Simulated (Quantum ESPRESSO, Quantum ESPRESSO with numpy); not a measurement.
# Cu2O (Cuprite): band edges, effective masses and transport, part 4 of 5

How do electrons and holes move in Cu2O (Cuprite)? Find the band edges, their curvature and the transport coefficients against doping.

Quantum ESPRESSO 7.5; DFT PBEsol, scalar-relativistic, plane waves, PseudoDojo norm-conserving pseudopotentials.

So far, gap on the ground-state mesh (eV): step 2 (a first look on a coarse mesh) 0.464; step 3 (ground state) 0.463.

The database entry behind the starting cell differs from later determinations by our own check (0.1 to 0.3 % short, probably kX units), so it need not match the best structure at ambient conditions.

In doubt: a PseudoDojo file used here is known to give poor structures and forces, which bears on pressures, cells, forces and phonons.

### Step 5. Effective masses

The curvature is taken from levels at small steps around each extremum, in 13 directions and at two step lengths.

File bands.in:

```
&CONTROL
  verbosity = 'high'
  calculation = 'bands'
  prefix      = 'x'
  outdir      = './tmp'
  pseudo_dir  = './pseudo'
/
&SYSTEM
  nbnd = 56
  ibrav       = 0
  nat         = 6
  ntyp        = 2
  ecutwfc     = 92.0
  occupations = 'fixed'
/
&ELECTRONS
  diago_full_acc = .true.
  diago_thr_init = 1.0d-9
  conv_thr         = 1.0d-12
  mixing_beta      = 0.7
  electron_maxstep = 100
/
ATOMIC_SPECIES
 Cu     63.5460  Cu.upf
 O      15.9990  O.upf
CELL_PARAMETERS angstrom
     4.260000000    0.000000000    0.000000000
     0.000000000    4.260000000    0.000000000
     0.000000000    0.000000000    4.260000000
ATOMIC_POSITIONS crystal
 Cu     0.250000000   0.250000000   0.250000000
 Cu     0.250000000   0.750000000   0.750000000
 Cu     0.750000000   0.750000000   0.250000000
 Cu     0.750000000   0.250000000   0.750000000
 O      0.000000000   0.000000000   0.000000000
 O      0.500000000   0.500000000   0.500000000
K_POINTS crystal
 159
   0.000000000  0.000000000  0.000000000 1
   0.005424000  0.000000000  0.000000000 1
   0.000000000  0.005424000  0.000000000 1
   0.000000000  0.000000000  0.005424000 1
   0.003835348  0.003835348  0.000000000 1
   0.003835348 -0.003835348  0.000000000 1
   0.003835348  0.000000000  0.003835348 1
   0.003835348  0.000000000 -0.003835348 1
      [... 151 more points cut here ...]
```

Command:

```
$ OMP_NUM_THREADS=1 mpirun -n 4 pw.x -nk 4 -in bands.in > bands.out
```

What it wrote:

```text
[banner, memory and clock lines left out]
Program PWSCF v.7.5

     Atomic positions and unit cell read from directory:
     ./tmp/x.save/

     Message from routine setup:
     using ibrav=0 with symmetry is DISCOURAGED, use correct ibrav instead

     G-vector sticks info

     bravais-lattice index     =            0
     lattice parameter (alat)  =       8.0502  a.u.
     unit-cell volume          =     521.7055 (a.u.)^3
     number of atoms/cell      =            6
     number of atomic types    =            2
     number of electrons       =        88.00
     number of Kohn-Sham states=           56
     kinetic-energy cutoff     =      92.0000  Ry
     charge density cutoff     =     368.0000  Ry
     Exchange-correlation= PBESOL
                           (   1   4  10   8   0   0   0)

     celldm(1)=   8.050233  celldm(2)=   0.000000  celldm(3)=   0.000000
     celldm(4)=   0.000000  celldm(5)=   0.000000  celldm(6)=   0.000000

     crystal axes: (cart. coord. in units of alat)
               a(1) = (   1.000000   0.000000   0.000000 )
               a(2) = (   0.000000   1.000000   0.000000 )
               a(3) = (   0.000000   0.000000   1.000000 )

     reciprocal axes: (cart. coord. in units 2 pi/alat)
               b(1) = (  1.000000  0.000000  0.000000 )
               b(2) = (  0.000000  1.000000  0.000000 )
               b(3) = (  0.000000  0.000000  1.000000 )

     PseudoPot. # 1 for Cu read from file:
     ./pseudo/Cu.upf
     Pseudo is Norm-conserving + core correction, Zval = 19.0
     Using radial grid of 1492 points,  6 beta functions with:
                l(1) =   0
                l(2) =   0
                l(3) =   1
                l(4) =   1
                l(5) =   2
                l(6) =   2

     PseudoPot. # 2 for O  read from file:
     ./pseudo/O.upf
     Pseudo is Norm-conserving + core correction, Zval =  6.0
     Using radial grid of  936 points,  5 beta functions with:
                l(1) =   0
                l(2) =   0
                l(3) =   1
                l(4) =   1
                l(5) =   2

     atomic species   valence    mass     pseudopotential
     Cu               19.00    63.54600     Cu( 1.00)
     O                 6.00    15.99900     O ( 1.00)

     48 Sym. Ops., with inversion, found (24 have fractional translation)

   Cartesian axes

     site n.     atom                  positions (alat units)
         1        Cu     tau(   1) = (   0.2500000   0.2500000   0.2500000  )
         2        Cu     tau(   2) = (   0.2500000   0.7500000   0.7500000  )
         3        Cu     tau(   3) = (   0.7500000   0.7500000   0.2500000  )
         4        Cu     tau(   4) = (   0.7500000   0.2500000   0.7500000  )
         5        O      tau(   5) = (   0.0000000   0.0000000   0.0000000  )
         6        O      tau(   6) = (   0.5000000   0.5000000   0.5000000  )

   Crystallographic axes

     site n.     atom                  positions (cryst. coord.)
         1        Cu     tau(   1) = (  0.2500000  0.2500000  0.2500000  )
         2        Cu     tau(   2) = (  0.2500000  0.7500000  0.7500000  )
         3        Cu     tau(   3) = (  0.7500000  0.7500000  0.2500000  )
         4        Cu     tau(   4) = (  0.7500000  0.2500000  0.7500000  )
         5        O      tau(   5) = (  0.0000000  0.0000000  0.0000000  )
         6        O      tau(   6) = (  0.5000000  0.5000000  0.5000000  )

     number of k points=   159
                       cart. coord. in units 2pi/alat
        k(    1) = (   0.0000000   0.0000000   0.0000000), wk =   0.0125786
        k(    2) = (   0.0054240   0.0000000   0.0000000), wk =   0.0125786
        k(    3) = (   0.0000000   0.0054240   0.0000000), wk =   0.0125786
        k(    4) = (   0.0000000   0.0000000   0.0054240), wk =   0.0125786
        k(    5) = (   0.0038353   0.0038353   0.0000000), wk =   0.0125786
        k(    6) = (   0.0038353  -0.0038353   0.0000000), wk =   0.0125786
        [...]

                       cryst. coord.
        k(    1) = (   0.0000000   0.0000000   0.0000000), wk =   0.0125786
        k(    2) = (   0.0054240   0.0000000   0.0000000), wk =   0.0125786
        k(    3) = (   0.0000000   0.0054240   0.0000000), wk =   0.0125786
        k(    4) = (   0.0000000   0.0000000   0.0054240), wk =   0.0125786
        k(    5) = (   0.0038353   0.0038353   0.0000000), wk =   0.0125786
        k(    6) = (   0.0038353  -0.0038353   0.0000000), wk =   0.0125786
        [...]

     Dense  grid:    62213 G-vectors     FFT dimensions: (  50,  50,  50)

     Dynamical RAM for                 wfc:       6.64 MB

     Dynamical RAM for     wfc (w. buffer):       6.64 MB

     Dynamical RAM for           str. fact:       1.90 MB

     Dynamical RAM for           local pot:       0.00 MB

     Dynamical RAM for          nlocal pot:      11.62 MB

     Dynamical RAM for                qrad:       3.08 MB

     Dynamical RAM for          rho,v,vnew:       5.71 MB

     Dynamical RAM for           G-vectors:       4.03 MB

     Dynamical RAM for          h,s,v(r/c):       0.57 MB

     Dynamical RAM for          <psi|beta>:       0.08 MB

     Dynamical RAM for                 psi:      13.29 MB

     Dynamical RAM for                hpsi:      13.29 MB

     Dynamical RAM for      wfcinit/wfcrot:      13.36 MB

     The potential is recalculated from file :
     ./tmp/x.save/charge-density

     Starting wfcs are   48 randomized atomic wfcs +    8 random wfcs

     Band Structure Calculation
     Davidson diagonalization with overlap

     Computing kpt #:     1  of    40 on this pool

     Computing kpt #:     2  of    40 on this pool

     Computing kpt #:     3  of    40 on this pool

     Computing kpt #:     4  of    40 on this pool

     Computing kpt #:     5  of    40 on this pool

     Computing kpt #:     6  of    40 on this pool

     Computing kpt #:     7  of    40 on this pool

     Computing kpt #:     8  of    40 on this pool

     Computing kpt #:     9  of    40 on this pool

     Computing kpt #:    10  of    40 on this pool

     Computing kpt #:    11  of    40 on this pool

     Computing kpt #:    12  of    40 on this pool

     Computing kpt #:    13  of    40 on this pool

     Computing kpt #:    14  of    40 on this pool

     Computing kpt #:    15  of    40 on this pool

     Computing kpt #:    16  of    40 on this pool

[...]
Computing kpt #:    33  of    40 on this pool

     Computing kpt #:    34  of    40 on this pool

     Computing kpt #:    35  of    40 on this pool

     Computing kpt #:    36  of    40 on this pool

     Computing kpt #:    37  of    40 on this pool

     Computing kpt #:    38  of    40 on this pool

     Computing kpt #:    39  of    40 on this pool

     Computing kpt #:    40  of    40 on this pool

     ethr =  1.00E-09,  avg # of iterations = 34.1

     End of band structure calculation

          k = 0.0000 0.0000 0.0000 (  7809 PWs)   bands (ev):

  -100.5238-100.5222-100.5222-100.5222 -58.3006 -58.2864 -58.2864 -58.2864
   -58.0135 -58.0135 -58.0057 -58.0057 -58.0057 -58.0023 -58.0023 -58.0023
    -8.9340  -8.1599   3.8239   3.8239   3.8239   6.2627   6.2825   6.2825
     6.2825   8.2310   8.2310   8.3209   8.3209   8.3209   9.2631   9.2631
     9.3693   9.3693   9.3693   9.4978   9.4978   9.4978   9.7584   9.7584
     9.7584  11.2135  11.2135  11.2135  11.6769  12.3455  12.3455  19.0482
    19.0482  19.0482  20.4336  20.4336  20.4336  21.6308  23.7546  23.7546

          k = 0.0054 0.0000 0.0000 (  7809 PWs)   bands (ev):

  -100.5238-100.5222-100.5222-100.5222 -58.3006 -58.2864 -58.2864 -58.2864
   -58.0135 -58.0135 -58.0057 -58.0057 -58.0057 -58.0023 -58.0023 -58.0023
    -8.9340  -8.1599   3.8240   3.8240   3.8240   6.2534   6.2822   6.2822
     6.2916   8.2310   8.2312   8.3209   8.3212   8.3212   9.2631   9.2631
     9.3692   9.3693   9.3693   9.4977   9.4978   9.4978   9.7582   9.7584
     9.7584  11.2117  11.2135  11.2135  11.6772  12.3460  12.3475  19.0474
    19.0481  19.0481  20.4316  20.4328  20.4328  21.6322  23.7548  23.7557

          k = 0.0000 0.0054 0.0000 (  7809 PWs)   bands (ev):

  -100.5238-100.5222-100.5222-100.5222 -58.3006 -58.2864 -58.2864 -58.2864
   -58.0135 -58.0135 -58.0057 -58.0057 -58.0057 -58.0023 -58.0023 -58.0023
    -8.9340  -8.1599   3.8240   3.8240   3.8240   6.2534   6.2822   6.2822
     6.2916   8.2310   8.2312   8.3209   8.3212   8.3212   9.2631   9.2631
     9.3692   9.3693   9.3693   9.4977   9.4978   9.4978   9.7582   9.7584
[...]
k = 0.0000 0.0000 0.0054 (  7809 PWs)   bands (ev):

  -100.5238-100.5222-100.5222-100.5222 -58.3006 -58.2864 -58.2864 -58.2864
[...]
9.7584  11.2117  11.2135  11.2135  11.6772  12.3460  12.3475  19.0474
    19.0481  19.0481  20.4316  20.4328  20.4328  21.6322  23.7548  23.7557

     [... levels at further points cut ...]
          k =-0.4687-0.5313-0.5313 (  7736 PWs)   bands (ev):

  -100.5227-100.5226-100.5226-100.5226 -58.3011 -58.2863 -58.2862 -58.2862
   -58.0127 -58.0127 -58.0126 -58.0028 -58.0028 -58.0025 -58.0025 -58.0025
    -8.7464  -8.2448   3.9201   3.9242   3.9242   5.3921   5.3921   5.3983
     7.9708   7.9829   7.9829   8.7152   8.7152   9.0055   9.0055   9.0115
     9.2990   9.3049   9.3049   9.5167   9.5170   9.5170   9.6996   9.6996
    10.1835  10.6367  10.6643  10.6643  13.5563  13.5825  13.5825  15.9371
    16.0162  16.0162  18.2714  18.9046  24.9602  24.9602  25.9724  25.9724

     XML data file, pseudopotentials, collected wavefunctions
```

It took 4.4 min on 4 MPI ranks of Arm Neoverse N1, shared host; peak memory 0.1 GiB.

Numbers from this step:

```
gap                             : 0.4634 eV
least direct gap at the extrema : 0.4634 eV
```

Principal masses from central differences at 0.008 and 0.03 1/Å; none where several bands meet, where no mass tensor could be fitted or where the gap at the point is too small for a parabola; 0.04 and 0.08 1/Å away from Γ, extrapolated to zero step, since the plane-wave count jumps with k. Band extrema:

| band | point | k1 | k2 | k3 | valleys in the zone | degeneracy | E - E_VBM (eV) | direct gap there (eV) | m1 (m_e) | m2 (m_e) | m3 (m_e) | DOS mass of one valley (m_e) | conductivity mass (m_e) | non-parabolicity (1/eV) |
| --- | --- | --- | --- | --- | --- | --- | --- | --- | --- | --- | --- | --- | --- | --- |
| conduction | Γ | 0 | 0 | 0 | 1 | 1 | 0.4634 | 0.4634 | 0.943 | 0.943 | 0.943 | 0.943 | 0.943 | - |
| valence | Γ | 0 | 0 | 0 | 1 | 3 | 0 | 0.4634 | - | - | - | - | - | - |
| valence | R | 0.5 | 0.5 | 0.5 | 1 | 3 | -0.5384 | 2.878 | - | - | - | - | - | - |

Cartesian directions of the cell. Directional masses, by row:

| band | point | branch from the edge | offset from the edge (eV) | m along 100 (m_e) | m along 010 (m_e) | m along 001 (m_e) | m along 110 (m_e) | m along 101 (m_e) | m along 011 (m_e) | m along 111 (m_e) |
| --- | --- | --- | --- | --- | --- | --- | --- | --- | --- | --- |
| conduction | Γ | 1 | 0 | 0.943 | 0.943 | 0.943 | 0.943 | 0.943 | 0.943 | 0.943 |
| valence | Γ | 1 | 0 | 3.17 | 3.17 | 3.17 | 3.17 | 3.17 | 3.17 | 2.97 |
| valence | Γ | 2 | 0 | 3.17 | 3.17 | 3.17 | 0.458 | 0.458 | 0.458 | 0.249 |
| valence | Γ | 3 | 0 | 0.13 | 0.13 | 0.13 | 0.171 | 0.171 | 0.171 | 0.249 |
| valence | R | 1 | 0 | 12.6 | 12.6 | 12.6 | 14.4 | 14.4 | 14.4 | 2.21 |
| valence | R | 2 | 0 | 0.822 | 0.822 | 0.822 | 0.82 | 0.82 | 0.82 | 2.21 |
| valence | R | 3 | 0 | 0.822 | 0.822 | 0.822 | 0.817 | 0.817 | 0.817 | 0.622 |

Band alignment, in eV, zero at the valence-band maximum:

|  | energy (eV) |
| --- | --- |
| conduction Γ | 0.46 |
| valence Γ | 0.00 |
| valence Γ | 0.00 |
| valence Γ | 0.00 |
| valence R | -0.54 |
| valence R | -0.54 |
| valence R | -0.54 |

The refined gap is 0.463 eV, within a few meV of the value on the ground-state mesh. The valence top is threefold here, which spin–orbit coupling would split.

### Step 6. Transport from the interpolated bands

Boltzmann transport with one relaxation time: doping only moves the chemical potential, and τ drops out of the Seebeck and Hall coefficients.

This step: DFT PBEsol, scalar-relativistic, plane waves, PseudoDojo norm-conserving pseudopotentials (Quantum ESPRESSO with numpy post-processing).

This step gave:

```yaml
hole_density_of_states_mass_at_300_k: 3.65 m_e, all valleys
electron_density_of_states_mass_at_300_k: 0.955 m_e, all valleys; rough where light
gap_used: 0.4634 eV
```

(Continued in part 5 of 5.)

[Launcher and loader lines and one remark on files are left out of these logs.]

[Logs are printed without paths, hosts, clocks, repeated set-up lines and the standing remarks that a program may print on its own settings, such as how far it seeks lower states.]

[Hosts, paths, dates, database ids (printed as entryN), source tags and the programs' standing remarks are cut or masked in the printed files.]
